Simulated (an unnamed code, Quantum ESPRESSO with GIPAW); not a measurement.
# GaN: reducing one 71Ga shielding tensor by hand

A GIPAW calculation (PBE, plane-wave PAW, Quantum ESPRESSO with GIPAW in a patched development version; no macroscopic shape term) gives this shielding tensor, in ppm and Cartesian axes, for one Ga site of GaN (atom 1; GaN4; site symmetry 3m):

```
   1368.02        0.00        0.00
      0.00     1368.02        0.00
      0.00        0.00     1327.39
```

The cell is the P6_3mc form of a database entry, atoms relaxed, static and at 0 K.

**Task.** Find the isotropic shielding, the principal values, span and skew, and the reduced anisotropy and asymmetry.

1. The isotropic value is a third of the trace: (1368.02 + 1368.02 + 1327.39) / 3 = 1354.5 ppm.

2. Line positions depend to first order on the symmetric part alone, (σ + σᵀ)/2, which here differs from the tensor by rounding at most. Less the isotropic value it is

```
     13.54        0.00        0.00
      0.00       13.54        0.00
      0.00        0.00      -27.09
```

3. For this traceless matrix D, let p = tr(D²)/6 = 183.4 and q = det(D)/2 = -2484. With φ = arccos(q / p^(3/2)) / 3 = 60.00°, the eigenvalues are 2√p cos(φ + 120°·m): 13.5, 13.5 and -27.1. So σ11 = 1327.4, σ22 = 1368.0 and σ33 = 1368.0 ppm.

4. Span Ω = σ33 − σ11 = 40.6 ppm. Skew κ = 3(σ_iso − σ22)/Ω = -1.00.

5. In the Haeberlen order, zz is the value farthest from σ_iso (1327.4), yy the nearest (1368.0). The reduced anisotropy is σ_zz − σ_iso = -27.1 ppm and η = (σ_yy − σ_xx)/(σ_zz − σ_iso) = 0.00. η = 0 and κ = ±1 follow from the axis through the site.

6. From the shielding alone, a static powder pattern of a rigid site is 40.6 ppm wide, with its peak 0.0 ppm from the most shielded edge; the quadrupolar coupling of this nucleus reshapes it and can swamp it.

Wall times in the study that this comes from, which may hold more runs than are used here (PBE, GaN, 4 atoms, k-mesh 10×10×6, cutoff 70 Ry), all on 4 MPI ranks of Arm Neoverse V1, shared host:

| program | run | wall time |
| --- | --- | --- |
| Quantum ESPRESSO's pw.x | SCF | 77 s |
| Quantum ESPRESSO's gipaw.x | NMR shieldings | 13 min |

Each time is that of one step. Some steps read the files of earlier runs, which need not all be listed here.

[Banner, clock, file and message-heading lines were taken out of the pw.x and gipaw.x logs.]

[Logs are printed without paths, hosts, clocks, repeated set-up lines and the standing remarks that a program may print on its own settings, such as how far it seeks lower states.]

[Hosts, paths, dates, database ids (printed as entryN), source tags and the programs' standing remarks are cut or masked in the printed files.]

[This study's Quantum ESPRESSO runs used a patched development version (8.0dev).]
